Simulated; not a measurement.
## C_Si in SiC (F-43m), charge +2

Wanted: the geometry of C_Si at charge +2 in SiC (F-43m), and the states that it brings. We take a cell of 54 host atoms with 1 Si taken out and 1 C put in.

Main program and level: unnamed code; plane-wave PAW DFT, r2SCAN; relaxation and single points of a defect supercell at fixed charge in a uniform background.

**1. The starting structure**

The cell holds 54 atoms: 26 Si and 28 C. Its edges and angles: a = 9.242 Å, b = 9.242 Å, c = 9.242 Å, α = 60.0°, β = 60.0°, γ = 60.0°. It derives from SiC (space group F-43m). Nearest the centre at fractional (0.333, 0.667, 0.667): C35 at 0.00 Å, C18 at 1.89 Å, C30 at 1.89 Å, C36 at 1.89 Å, C34 at 1.89 Å, Si53 at 3.08 Å, Si51 at 3.08 Å, Si47 at 3.08 Å. The cell carries charge +2.

The host's dielectric constants go in as inputs: 7.01 for the electrons alone, 10.34 with the ions, computed on the host (DFPT, PBEsol, on the LDA cell), and a cell off the functional's own equilibrium shifts the ionic part.

The cell's shortest repeat is 9.2 Å.

The total moment is held at 2 μB.

**2. Geometry, r2SCAN**

Each atom starts 0.05 Å or so off its site in a random direction: a symmetric start keeps its symmetry, and would miss off-centre moves and Jahn–Teller distortions. Forces are taken on a 2×2×2 shifted mesh. The cell holds 2 electrons fewer than the neutral one, with a uniform background that keeps it neutral on the whole. The moment is locked at 2 μB to get this spin state; other moments, where tried, are runs of their own.

Input file qp2_M2.relax/input.yaml:

```yaml
crystal:
  lattice:
    - [0.0, 6.53484224, 6.53484224]
    - [6.53484224, 0.0, 6.53484224]
    - [6.53484224, 6.53484224, 0.0]
  atoms:
    - { symbol: Si, position: [0.0, 0.0, 0.0] }
    - { symbol: C, position: [0.08333333, 0.08333333, 0.08333333] }
    - { symbol: Si, position: [0.0, 0.0, 0.33333333] }
    - { symbol: C, position: [0.08333333, 0.08333333, 0.41666667] }
    - { symbol: Si, position: [0.0, 0.0, 0.66666667] }
    - { symbol: C, position: [0.08333333, 0.08333333, 0.75] }
    - { symbol: Si, position: [0.0, 0.33333333, 0.0] }
    - { symbol: C, position: [0.08333333, 0.41666667, 0.08333333] }
    - { symbol: Si, position: [0.0, 0.33333333, 0.33333333] }
    - { symbol: C, position: [0.08333333, 0.41666667, 0.41666667] }
    - { symbol: Si, position: [0.0, 0.33333333, 0.66666667] }
    - { symbol: C, position: [0.08333333, 0.41666667, 0.75] }
    - { symbol: Si, position: [0.0, 0.66666667, 0.0] }
    - { symbol: C, position: [0.08333333, 0.75, 0.08333333] }
    - { symbol: Si, position: [0.0, 0.66666667, 0.33333333] }
    - { symbol: C, position: [0.08333333, 0.75, 0.41666667] }
    - { symbol: Si, position: [0.0, 0.66666667, 0.66666667] }
    - { symbol: C, position: [0.08333333, 0.75, 0.75] }
    - { symbol: Si, position: [0.33333333, 0.0, 0.0] }
    - { symbol: C, position: [0.41666667, 0.08333333, 0.08333333] }
    - { symbol: Si, position: [0.33333333, 0.0, 0.33333333] }
    - { symbol: C, position: [0.41666667, 0.08333333, 0.41666667] }
    - { symbol: Si, position: [0.33333333, 0.0, 0.66666667] }
    - { symbol: C, position: [0.41666667, 0.08333333, 0.75] }
    - { symbol: Si, position: [0.33333333, 0.33333333, 0.0] }
    - { symbol: C, position: [0.41666667, 0.41666667, 0.08333333] }
    - { symbol: Si, position: [0.33333333, 0.33333333, 0.33333333] }
    - { symbol: C, position: [0.41666667, 0.41666667, 0.41666667] }
    - { symbol: Si, position: [0.33333333, 0.33333333, 0.66666667] }
    - { symbol: C, position: [0.41666667, 0.41666667, 0.75] }
    - { symbol: Si, position: [0.33333333, 0.66666667, 0.0] }
    - { symbol: C, position: [0.41666667, 0.75, 0.08333333] }
    - { symbol: Si, position: [0.33333333, 0.66666667, 0.33333333] }
    - { symbol: C, position: [0.41666667, 0.75, 0.41666667] }
    - { symbol: C, position: [0.33333333, 0.66666667, 0.66666667] }
    - { symbol: C, position: [0.41666667, 0.75, 0.75] }
    - { symbol: Si, position: [0.66666667, 0.0, 0.0] }
    - { symbol: C, position: [0.75, 0.08333333, 0.08333333] }
    - { symbol: Si, position: [0.66666667, 0.0, 0.33333333] }
    - { symbol: C, position: [0.75, 0.08333333, 0.41666667] }
    - { symbol: Si, position: [0.66666667, 0.0, 0.66666667] }
    - { symbol: C, position: [0.75, 0.08333333, 0.75] }
    - { symbol: Si, position: [0.66666667, 0.33333333, 0.0] }
    - { symbol: C, position: [0.75, 0.41666667, 0.08333333] }
    - { symbol: Si, position: [0.66666667, 0.33333333, 0.33333333] }
    - { symbol: C, position: [0.75, 0.41666667, 0.41666667] }
    - { symbol: Si, position: [0.66666667, 0.33333333, 0.66666667] }
    - { symbol: C, position: [0.75, 0.41666667, 0.75] }
    - { symbol: Si, position: [0.66666667, 0.66666667, 0.0] }
    - { symbol: C, position: [0.75, 0.75, 0.08333333] }
    - { symbol: Si, position: [0.66666667, 0.66666667, 0.33333333] }
    - { symbol: C, position: [0.75, 0.75, 0.41666667] }
    - { symbol: Si, position: [0.66666667, 0.66666667, 0.66666667] }
    - { symbol: C, position: [0.75, 0.75, 0.75] }
  host:
    repeats: [3, 3, 3]
    atoms:
      - { symbol: Si, position: [0.0, 0.0, 0.0] }
      - { symbol: C, position: [0.25, 0.25, 0.25] }
total_charge: 2
basis:
  ecutwfc: 500
  xc_grid: 2
hamiltonian:
  xc: r2scan
kpoints:
  mp_grid: { grid: [2, 2, 2], shift: [0.5, 0.5, 0.5] }
magnetization:
  spin_polarized: true
  initial_magnetization: 2
  spin_locking: { lock_magnetization: hard }
scf:
  occupations: { method: fixed }
  max_iter: 60
output:
  forces: true
  charged_corrections:
    epsilon: 7.01
    static_epsilon: 10.34
    defect_position: [0.333333, 0.666667, 0.666667]
relax:
  f_tol: 0.02
  max_steps: 80
  random_displacement: { amplitude: 0.05, seed: 1930 }
checkpoint:
  write: "../qp2_M2.relax.run"
  compress: false
  write_wavefunctions: true
  write_every: 100000
```

On the command line:

```sh
$ dft run input.yaml --threads 4 --pin off --max-ram 7536MiB --backend cpu --events-out ev --progress --plain --runs-dir out
```

Numbers of over 12 decimals in the logs are rounded to 6 here.

What it wrote:

```text
[... repeated set-up lines and file paths are left out, and long positions are rounded to six places ...]
Warning: This run holds its total moment fixed (magnetization.spin_locking.lock_magnetization: hard) and mixes its density by anderson or broyden (scf.mixing.algorithm, typed or taken by auto). [...]
Engine: dft, aarch64-unknown-linux-gnu
Pseudopotentials: kind: paw
Pseudopotential: Si, paw, valence charge 4, recommended cutoff 500 eV (meta_gga), Si.paw
Pseudopotential: C, paw, valence charge 4, recommended cutoff 500 eV (meta_gga), C.paw
Functional definition: r2SCAN
  parameter k0 = 0.174
  parameter k1 = 0.065
  parameter a1 = 4.9479
  exchange = r2scan_x(k0 = k0, k1 = k1, a1 = a1)
  correlation = r2scan_c
Crystal: 54 atoms, lattice volume = 558.130 Å³
Basis set: ecut = 500 eV, 14163 PW (Γ), exchange–correlation on 144×144×144 points (8 copies of the dense FFT grid, shifted against one another)
Bands: 162, of which v1, the nominal top of the filled ones, is band 107 counted from 1 (106 counted from 0)
Symmetry: 1 space group operations
k-points: 4 of 8 (time reversal used)
Non-local potential: Si, projectors of the file, l = 0: 2, l = 1: 2, l = 2: 2
Non-local potential: C, projectors of the file, l = 0: 2, l = 1: 2, l = 2: 1
PAW form: soft (Blöchl's): semilocal exchange-correlation on the pseudo side does not see the compensation charge
PAW frozen core: Si, regenerated for the run's functional (the file was generated under x = pbe(κ = 0.804, μ = 0.219515), c = pbe(β = 0.066725))
PAW frozen core: C, regenerated for the run's functional (the file was generated under x = pbe(κ = 0.804, μ = 0.219515), c = pbe(β = 0.066725))
PAW one-centre angular grid: Si, 302 points (default); XC on 160 Gauss nodes
PAW one-centre angular grid: C, 302 points (default); XC on 239 of its mesh's 2573 points in the sphere
Initial density: superposition of atomic densities (chi_scale 0.1, normalization cell)
Starting moments: Σ|m| = 2 μB on 54 of 54 sites
Initial wavefunctions: pseudopotential atomic-orbital guess
Functional: x = r2scan, c = r2scan; τ floored in thin density (d = 2e-4 eV/Å³)
SCF iter   1: F=—  HF=-23725.308666 eV  |F-HF|=—  |Δ(HF+E_count)|=         —  Δρ=7.39e-2 (↑7.39e-2 ↓7.12e-2)  dr2=1.45e2  dr2_τ=3.75e0  dr2_m=4.41e-2  M=2.000 μB ∫|m|=2.001 μB  β_m=1.20  ethr=3.10e-3  ⟨swp⟩=4.0  Hψ=4484  notcnv=0  defer=408
preconditioner: auto → Resta (q_TF=auto, 2.325 Å⁻¹)  ε∞=3.9  [insulator: Δε(μ)=0.071 eV  Ē_g=13.389 eV  n_scr=112 (ndim 8)  ℏωp=23.0 eV  f_vac=0.000  ε∞_Penn≈3.9]
spin=Collinear: Resta preconditioning applied to the charge; magnetization (m = ρ↑ − ρ↓) channel mixes plain (no charge-response kernel on spin).
SCF iter   2: F=—  HF=-23698.151552 eV  |F-HF|=—  |Δ(HF+E_count)|=    2.72e1  Δρ=4.24e-2 (↑4.24e-2 ↓4.15e-2)  dr2=4.67e1  dr2_τ=3.36e-1  dr2_m=1.53e-2  M=2.000 μB ∫|m|=2.187 μB  β_m=1.20  ethr=3.10e-3  ⟨swp⟩=3.0  Hψ=2248  notcnv=0  defer=423  κ⁻¹=1.0e0(r=1)
SCF iter   3: F=—  HF=-23689.571305 eV  |F-HF|=—  |Δ(HF+E_count)|=    8.58e0  Δρ=1.65e-2 (↑1.65e-2 ↓1.65e-2)  dr2=4.84e0  dr2_τ=1.83e-2  dr2_m=6.29e-3  M=2.000 μB ∫|m|=2.346 μB  β_m=1.20  ethr=3.10e-3  ⟨swp⟩=3.0  Hψ=2236  notcnv=0  defer=423  κ⁻¹=7.6e-2(r=2)
SCF iter   4: F=—  HF=-23689.854649 eV  |F-HF|=—  |Δ(HF+E_count)|=   2.83e-1  Δρ=1.04e-2 (↑1.04e-2 ↓1.03e-2)  dr2=1.43e0  dr2_τ=8.31e-3  dr2_m=3.29e-4  M=2.000 μB ∫|m|=2.272 μB  β_m=1.20  ethr=2.26e-3  ⟨swp⟩=3.0  Hψ=1736  notcnv=0  defer=424  κ⁻¹=7.0e-3(r=3)
SCF iter   5: F=—  HF=-23690.076379 eV  |F-HF|=—  |Δ(HF+E_count)|=   2.22e-1  Δρ=3.67e-3 (↑3.56e-3 ↓3.67e-3)  dr2=2.01e-1  dr2_τ=1.36e-3  dr2_m=3.62e-4  M=2.000 μB ∫|m|=2.200 μB  β_m=1.20  ethr=6.70e-4  ⟨swp⟩=2.5  Hψ=1230  notcnv=0  defer=423  κ⁻¹=7.4e-4(r=4)
SCF iter   6: F=—  HF=-23690.105018 eV  |F-HF|=—  |Δ(HF+E_count)|=   2.86e-2  Δρ=8.58e-4 (↑8.58e-4 ↓7.13e-4)  dr2=1.09e-2  dr2_τ=1.19e-4  dr2_m=5.48e-4  M=2.000 μB ∫|m|=2.219 μB  β_m=1.20  ethr=9.40e-5  ⟨swp⟩=2.8  Hψ=1665  notcnv=0  defer=424  κ⁻¹=1.5e-4(r=5)
SCF iter   7: F=—  HF=-23690.107443 eV  |F-HF|=—  |Δ(HF+E_count)|=   2.42e-3  Δρ=4.97e-4 (↑4.97e-4 ↓4.96e-4)  dr2=3.16e-3  dr2_τ=2.80e-5  dr2_m=2.22e-5  M=2.000 μB ∫|m|=2.226 μB  β_m=1.20  ethr=5.09e-6  ⟨swp⟩=2.0  Hψ=1624  notcnv=0  defer=424  κ⁻¹=1.8e-5(r=6)
SCF iter   8: F=—  HF=-23690.107555 eV  |F-HF|=—  |Δ(HF+E_count)|=   1.12e-4  Δρ=2.66e-4 (↑2.56e-4 ↓2.66e-4)  dr2=7.34e-4  dr2_τ=9.39e-6  dr2_m=9.02e-6  M=2.000 μB ∫|m|=2.223 μB  β_m=1.20  ethr=1.48e-6  ⟨swp⟩=2.5  Hψ=2160  notcnv=0  defer=424  κ⁻¹=3.8e-6(r=7)
SCF iter   9: F=—  HF=-23690.107862 eV  |F-HF|=—  |Δ(HF+E_count)|=   3.07e-4  Δρ=8.14e-5 (↑8.14e-5 ↓8.03e-5)  dr2=1.06e-4  dr2_τ=9.57e-7  dr2_m=1.45e-6  M=2.000 μB ∫|m|=2.224 μB  β_m=1.20  ethr=3.43e-7  ⟨swp⟩=3.0  Hψ=2013  notcnv=0  defer=424  κ⁻¹=8.4e-7(r=8)
SCF iter  10: F=—  HF=-23690.107909 eV  |F-HF|=—  |Δ(HF+E_count)|=   4.73e-5  Δρ=2.95e-5 (↑2.76e-5 ↓2.95e-5)  dr2=1.16e-5  dr2_τ=1.63e-7  dr2_m=5.67e-7  M=2.000 μB ∫|m|=2.224 μB  β_m=1.20  ethr=4.96e-8  ⟨swp⟩=2.1  Hψ=1707  notcnv=0  defer=424  κ⁻¹=5.8e-7(r=8)
SCF iter  11: F=—  HF=-23690.107911 eV  |F-HF|=—  |Δ(HF+E_count)|=   1.66e-6  Δρ=1.46e-5 (↑1.37e-5 ↓1.46e-5)  dr2=3.23e-6  dr2_τ=2.18e-8  dr2_m=5.27e-8  M=2.000 μB ∫|m|=2.224 μB  β_m=1.20  ethr=4.67e-9  ⟨swp⟩=3.0  Hψ=3040  notcnv=0  κ⁻¹=9.1e-7(r=8)
SCF iter  12: F=-23690.107908 eV  HF=-23690.107908 eV  |F-HF|=7.41e-7  |Δ(HF+E_count)|=   2.80e-6  Δρ=7.61e-6 (↑7.61e-6 ↓7.29e-6)  dr2=8.68e-7  dr2_τ=6.84e-9  dr2_m=1.18e-8  M=2.000 μB ∫|m|=2.224 μB  ethr=1.51e-9  ⟨swp⟩=3.0  Hψ=2886  notcnv=0
SCF 1 converged in 12 iterations: F = -23690.107908 eV  dr2 = 8.68e-7
  greatest PAW one-centre occupation: 0.667 electrons in one spin orbital (limit 2), on the C atom at site 27 (counted from 0), in its partial waves of l = 0
relax step   1: F+E_penalty+E_count = -23690.10790753 eV  Δ(F+E_penalty+E_count) = +0.000e0 eV  max|allowed force component| = 2.233e0 eV/Å  Δτ_max = 0.0000 Å  (12 SCF iters, dr2 threshold 1.00e-5 eV, accepted)
[... the SCF cycles and remarks between the steps are left out from here to the last step ...]
relax step   2: F+E_penalty+E_count = -23691.87267217 eV  Δ(F+E_penalty+E_count) = -1.765e0 eV  max|allowed force component| = 1.213e0 eV/Å  Δτ_max = 0.1553 Å  (8 SCF iters, dr2 threshold 1.00e-4 eV, accepted)
relax step   3: F+E_penalty+E_count = -23692.54194925 eV  Δ(F+E_penalty+E_count) = -6.693e-1 eV  max|allowed force component| = 8.191e-2 eV/Å  Δτ_max = 0.1038 Å  (7 SCF iters, dr2 threshold 9.19e-5 eV, accepted)
relax step   4: F+E_penalty+E_count = -23692.54475957 eV  Δ(F+E_penalty+E_count) = -2.810e-3 eV  max|allowed force component| = 2.214e-2 eV/Å  Δτ_max = 0.0083 Å  (8 SCF iters, dr2 threshold 4.19e-7 eV, accepted)
SCF iter   1: F=—  HF=-23692.545123 eV  |F-HF|=—  |Δ(HF+E_count)|=         —  Δρ=6.21e-5 (↑6.21e-5 ↓6.08e-5)  dr2=9.93e-5  dr2_τ=2.02e-5  dr2_m=5.57e-7  M=2.000 μB ∫|m|=2.233 μB  β_m=1.20  ethr=5.31e-7  ⟨swp⟩=4.0  Hψ=2567  notcnv=0  defer=423
SCF iter   2: F=—  HF=-23692.544870 eV  |F-HF|=—  |Δ(HF+E_count)|=   2.53e-4  Δρ=4.15e-5 (↑4.15e-5 ↓4.15e-5)  dr2=4.19e-5  dr2_τ=6.94e-8  dr2_m=1.96e-8  M=2.000 μB ∫|m|=2.233 μB  β_m=1.20  ethr=4.64e-8  ⟨swp⟩=1.4  Hψ=1363  notcnv=0  defer=383  κ⁻¹=1.0e0(r=1)
SCF iter   3: F=—  HF=-23692.544862 eV  |F-HF|=—  |Δ(HF+E_count)|=   8.21e-6  Δρ=2.08e-5 (↑2.07e-5 ↓2.08e-5)  dr2=8.80e-6  dr2_τ=1.82e-8  dr2_m=8.51e-9  M=2.000 μB ∫|m|=2.233 μB  β_m=1.20  ethr=1.96e-8  ⟨swp⟩=2.6  Hψ=1680  notcnv=0  defer=383  κ⁻¹=1.8e-1(r=2)
SCF iter   4: F=—  HF=-23692.544860 eV  |F-HF|=—  |Δ(HF+E_count)|=   1.21e-6  Δρ=7.30e-6 (↑6.85e-6 ↓7.30e-6)  dr2=9.46e-7  dr2_τ=3.58e-9  dr2_m=4.08e-9  M=2.000 μB ∫|m|=2.233 μB  β_m=1.20  ethr=4.11e-9  ⟨swp⟩=2.0  Hψ=1596  notcnv=0  defer=383  κ⁻¹=5.6e-3(r=3)
SCF iter   5: F=—  HF=-23692.544860 eV  |F-HF|=—  |Δ(HF+E_count)|=   5.77e-8  Δρ=2.99e-6 (↑2.73e-6 ↓2.99e-6)  dr2=1.12e-7  dr2_τ=1.47e-9  dr2_m=2.73e-9  M=2.000 μB ∫|m|=2.233 μB  β_m=1.20  ethr=4.42e-10  ⟨swp⟩=2.0  Hψ=1767  notcnv=0  defer=383  κ⁻¹=1.1e-3(r=4)
SCF iter   6: F=-23692.544860 eV  HF=-23692.544860 eV  |F-HF|=9.44e-9  |Δ(HF+E_count)|=   3.48e-8  Δρ=1.71e-6 (↑1.66e-6 ↓1.71e-6)  dr2=4.15e-8  dr2_τ=2.33e-10  dr2_m=1.56e-10  M=2.000 μB ∫|m|=2.233 μB  ethr=4.67e-11  ⟨swp⟩=3.0  Hψ=3040  notcnv=0
SCF 5 converged in 6 iterations: F = -23692.544860 eV  dr2 = 4.15e-8
relax step   5: F+E_penalty+E_count = -23692.54486049 eV  Δ(F+E_penalty+E_count) = -1.009e-4 eV  max|allowed force component| = 1.515e-2 eV/Å  Δτ_max = 0.0019 Å  (6 SCF iters, accepted)
NSCF: frozen V_eff on 4 k-points
the band table was solved once a step of the walk had ended and its energy, with any forces and stress, was formed, with the checks that follow a solve (7393 applications of the Hamiltonian). They found nothing against the state; [...]
iter 1 solved again at ethr=1.94e-11 eV; its pass at ethr=3.10e-3 eV (dr2=4.15e-8 eV) is discarded
SCF iter   1: F=—  HF=-23692.544860 eV  |F-HF|=—  |Δ(HF+E_count)|=         —  Δρ=1.71e-6 (↑1.66e-6 ↓1.71e-6)  dr2=4.15e-8  dr2_τ=2.33e-10  dr2_m=1.57e-10  M=2.000 μB ∫|m|=2.233 μB  β_m=1.20  ethr=1.94e-11  ⟨swp⟩=1.0  Hψ=3624  notcnv=0
SCF iter   2: F=-23692.544860 eV  HF=-23692.544860 eV  |F-HF|=7.35e-9  |Δ(HF+E_count)|=   5.96e-9  Δρ=1.27e-6 (↑1.25e-6 ↓1.27e-6)  dr2=2.25e-8  dr2_τ=1.03e-10  dr2_m=1.77e-11  M=2.000 μB ∫|m|=2.233 μB  ethr=1.94e-11  ⟨swp⟩=2.0  Hψ=2184  notcnv=0
SCF 6 converged in 2 iterations: F = -23692.544860 eV  dr2 = 2.25e-8
NSCF: frozen V_eff on 4 k-points
the band table was solved once a step of the walk had ended and its energy, with any forces and stress, was formed, with the checks that follow a solve (4674 applications of the Hamiltonian). They found nothing against the state; [...]
SCF converged after 2 iterations
Stability not checked: this state was not tested for a lower state beside it, because the mixer in use, unlike msr1, does not test its closes by its own steps (another_mixer; see scf.mixing.algorithm and scf.lower_state_search)
Magnetization: 2.0000 μB (108.0000 up, 106.0000 down)
Absolute magnetization: 2.2350 μB (∫|ρ↑−ρ↓|, with the PAW one-centre terms)
Spin contamination: 0.0026 ħ² per cell (⟨S²⟩ above its minimum at these occupations)
Per-site moments (μB) at R_I (Å): [(0.00207516, 0.777387), (0.040881, 0.777183), (0.00224229, 0.777183), [... 51 left out ...]
Free energy (F): -23692.544860 eV
Harris-Foulkes:  -23692.544860 eV  (|F-HF|=7.35e-9)
Internal energy: -23692.544860 eV  (E = F + TS)
E sigma→0 (E₀):  -23692.544860 eV
Fermi energy:    8.979792 (↑ 9.083939, ↓ 8.674567) eV
--- Per-component energies (eV) ---
  E_band       = 633.515079
  E_kinetic    = 3643.460326
  E_local      = -2878.557587  (includes V_loc(G=0)·N_el)
  E_nonlocal   = 1351.202887
  E_hartree    = 889.826350
  E_xc         = -2695.734963
  E_vxc        = -3167.586002  (∫ρ·V_xc dr)
  E_paw        = -16323.631514  (= ΣΔE_a)
  E_vpaw       = -244.442840  (= ΣTr[D̂ρ^β])
  E_aug_tail   = 0.000217  (compensation charges beyond the density's cutoff)
  E_vtau       = 149.784969  (kinetic-family band-sum trace: ∫τ·v_τ [+ j·A + Jᵃ·Aᵃ] dr)
  E_ewald      = -7676.429655
  E_core_change = -2.680922  (= ΣΔE_core)
  E_smearing   = -0.000000  (= −TS)
  E_closure    = 0.000000  (closes the sum)
  E_deformation_potential = 35.717742  (in the stress; not in F)
  Σ components = -23692.544860   (vs F -23692.544860, Δ=0.00e0)
--- Forces (eV/Å), atoms counted from 1 ---
  atom   1  Si     0.00076073    -0.00008102     0.00110342
  atom   2  C     -0.00028020    -0.00025493    -0.00031718
  [... 14 atoms left out ...]
  atom  17  Si    -0.00115828     0.00046944    -0.00086653
  atom  18  C      0.00505638     0.00264590     0.00005730
  [... 2 atoms left out ...]
  atom  21  Si    -0.00035917    -0.00033646     0.00193164
  [... 7 atoms left out ...]
  atom  29  Si     0.00074691    -0.00058502    -0.00135322
  atom  30  C      0.00575750     0.00208757    -0.00018168
  [... 2 atoms left out ...]
  atom  33  Si     0.00017361    -0.00113274    -0.00087232
  atom  34  C      0.00223660     0.00001679     0.00325223
  atom  35  C     -0.01525099    -0.00956645    -0.00405310
  atom  36  C      0.00455860     0.00554051     0.00519256
  [... 14 atoms left out ...]
  atom  51  Si    -0.00093721     0.00005505     0.00175617
  [... 3 atoms left out ...]
  max |Σ_I F_I| component: 5.46e-3 eV/Å
--- Charged-cell corrections in eV (Makov–Payne, q = +2.000 e, ε = 10.340) ---
  F (periodic)     = -23692.544860  (uncorrected; the corrections below are reported, never added to it)
  E_corr1          = +0.977063  (monopole, q²α_M/2εL)
  F Makov-Payne    = -23691.567798  (F + E_corr1; no measured alignment; for a localised charge, not one spread in a band: unchecked)
  no potential alignment in this run, which stands beside a crystal: run the host's input off dft write-host-input, and read the two finished runs by dft place-levels (neither reads a slab, a wire or a sheet, whose cell leaves a vacuum)
--- Band table (eV; the first three rows and the last of 8) ---
  k-point 0 ↑: bands = ["-6.9761", "-6.0280", "-5.4697", "-5.0218", [... 154 left out ...] "17.6835", "17.7379", "18.0869", "18.0870"]
  k-point 1 ↑: bands = ["-6.7091", "-6.2195", "-5.8393", "-5.5210", [... 154 left out ...] "17.7151", "17.8349", "17.8385", "17.8851"]
  [... further k-points left out ...]
--- Relaxed structure (5 steps of the walk, 5 accepted, 0 SCFs on fresh bases) ---
  F+E_penalty+E_count = -23692.54486049 eV   max|allowed force component| = 1.515e-2 eV/Å
  atoms:
    - { symbol: Si, position: [-0.001317, -0.000463, 0.000572] }
    - { symbol: C, position: [0.082318, 0.082639, 0.083666] }
    [... 14 atoms left out ...]
    - { symbol: Si, position: [0.003291, 0.664971, 0.665988] }
    - { symbol: C, position: [0.108309, 0.740671, 0.741692] }
    [... 2 atoms left out ...]
    - { symbol: Si, position: [0.331259, -0.003209, 0.338129] }
    [... 7 atoms left out ...]
    - { symbol: Si, position: [0.331281, 0.336985, 0.665986] }
    - { symbol: C, position: [0.406996, 0.441981, 0.741692] }
    [... 2 atoms left out ...]
    - { symbol: Si, position: [0.331276, 0.664956, 0.338029] }
    - { symbol: C, position: [0.406975, 0.740656, 0.443047] }
    - { symbol: C, position: [0.332128, 0.665872, 0.666953] }
    - { symbol: C, position: [0.407001, 0.740708, 0.741745] }
    [... 14 atoms left out ...]
    - { symbol: Si, position: [0.663102, 0.664947, 0.338135] }
    [... 3 atoms left out ...]
```

Elapsed: 5.3 min, on 4 threads of Arm Neoverse V1, shared host; peak memory 3.3 GiB.

Step by step:

```
step  energy less that of the first step (eV)  largest force component (eV/Å)
   1                                   0.0000                          2.2328
   2                                  -1.7648                          1.2125
   3                                  -2.4340                          0.0819
   4                                  -2.4369                          0.0221
   5                                  -2.4370                          0.0152
```

The atoms that moved most (Å, from the sites as typed, ahead of the random displacement, the mean shift of all atoms taken out):

```
atom      dx      dy      dz  length
 C34   0.114   0.114  -0.113   0.197
 C18  -0.113   0.114   0.114   0.196
 C30   0.114  -0.113   0.114   0.196
 C36  -0.112  -0.112  -0.112   0.194
Si31  -0.024  -0.024  -0.013   0.036
Si53  -0.013  -0.024  -0.024   0.036
Si23  -0.024  -0.013  -0.023   0.036
Si51   0.023   0.013  -0.023   0.035
```

The largest force component ends at 0.0152 eV/Å, within the tolerance of 0.02 eV/Å. The energy fell by 2.44 eV, counted from the randomly displaced start.

Neighbours of C35 at the end:

```
atom  distance (Å)
 C18         1.689
 C30         1.689
 C34         1.690
 C36         1.694
Si17         3.048
Si29         3.048
Si33         3.048
Si13         3.048
Si25         3.048
 Si5         3.048
Si21         3.049
Si31         3.049
Si47         3.049
Si51         3.049
Si23         3.049
Si53         3.049
```

Among the atoms that came to bonding distance: C18–C35 1.69 Å (from 1.89); C30–C35 1.69 Å (from 1.89); C34–C35 1.69 Å (from 1.89).

[end of part 1 of 2]

[Logs are printed without paths, hosts, clocks, repeated set-up lines and the standing remarks that a program may print on its own settings, such as how far it seeks lower states.]

[Hosts, paths, dates, database ids (printed as entryN), source tags and the programs' standing remarks are cut or masked in the printed files.]

[A defect's name tells the site on which it was built; relaxed atoms can leave that site.]

[For some hosts the program warned that the k-mesh of the response run may be too coarse for force constants and the static dielectric constant; such warnings are not shown here.]
